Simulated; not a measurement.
Entries from a set of simulations; values are calculated unless marked as measured.

```json
{"subject": "Electron–phonon scattering in GePd (Pnma)", "lattice_ang": [[5.6892, 0.0, 0.0], [0.0, 3.5298, 0.0], [0.0, 0.0, 6.1509]], "atoms": [["Ge", 0.8146, 0.75, 0.5803], ["Ge", 0.1854, 0.25, 0.4197], ["Ge", 0.6854, 0.25, 0.0803], ["Ge", 0.3146, 0.75, 0.9197], ["Pd", 0.9948, 0.75, 0.1894], ["Pd", 0.0052, 0.25, 0.8106], ["Pd", 0.5052, 0.25, 0.6894], ["Pd", 0.4948, 0.75, 0.3106]], "method": "DFT LDA, scalar-relativistic, plane waves, PAW; PAW set soft_1", "program": "unnamed code", "settings_of_one_run": "cutoff 420 eV, 4×6×4 k-mesh, Methfessel-Paxton occupations, smearing width 0.2 eV, 12×16×8 scattering mesh, 2×2×1 q-mesh, PAW set soft 1", "cost": "7 runs, 39 min in all on 4 threads of Arm Neoverse V2, shared host (the runs of this entry)", "notes": "The program’s warnings: eigensolver not converged. The q mesh has one point along an axis, so branches along it are rough. The resistivity is not converged: the component that moves most changes by 18 % between the two finest meshes at 300 K. In the run quoted no mode is imaginary at the wavevectors of the 2×2×1 mesh; wavevectors off that mesh are interpolated. The q mesh has a single point along one axis, so the branches along it come from the interpolation and are rough. Only scattering by harmonic phonons counts; impurities, grain boundaries and thermal expansion are left out.", "results": {"run": "LDA, q 2×2×1, k 4×6×4, scattering 12×16×8 (scattering mesh 12×16×8)", "coupling_constant_lambda": "0.271", "log_mean_phonon_energy_omega_log": "14.3 meV", "states_at_the_fermi_level": "0.996 states/eV/spin/cell", "resistivity_at_300_k": "12.9, 12.3, 16.0 μΩ cm (xx, yy, zz)", "drude_plasma_energy": "5.21, 5.44, 4.40 eV (xx, yy, zz)", "resistivity_times_mean_free_path": "13.7, 13.8, 20.4 × 10⁻¹⁶ Ω m² (xx, yy, zz)", "hall_coefficient_at_300_k": "-5.9, -24, -0.51 (field along x, y, z) × 10⁻¹¹ m³/C", "change_between_its_two_finest_scattering_meshes": "λ 7 %, resistivity at 300 K 18 %", "time_of_that_run": "16 min"}}
```

[Logs are printed without paths, hosts, clocks, repeated set-up lines and the standing remarks that a program may print on its own settings, such as how far it seeks lower states.]

[Hosts, paths, dates, database ids (printed as entryN), source tags and the programs' standing remarks are cut or masked in the printed files.]
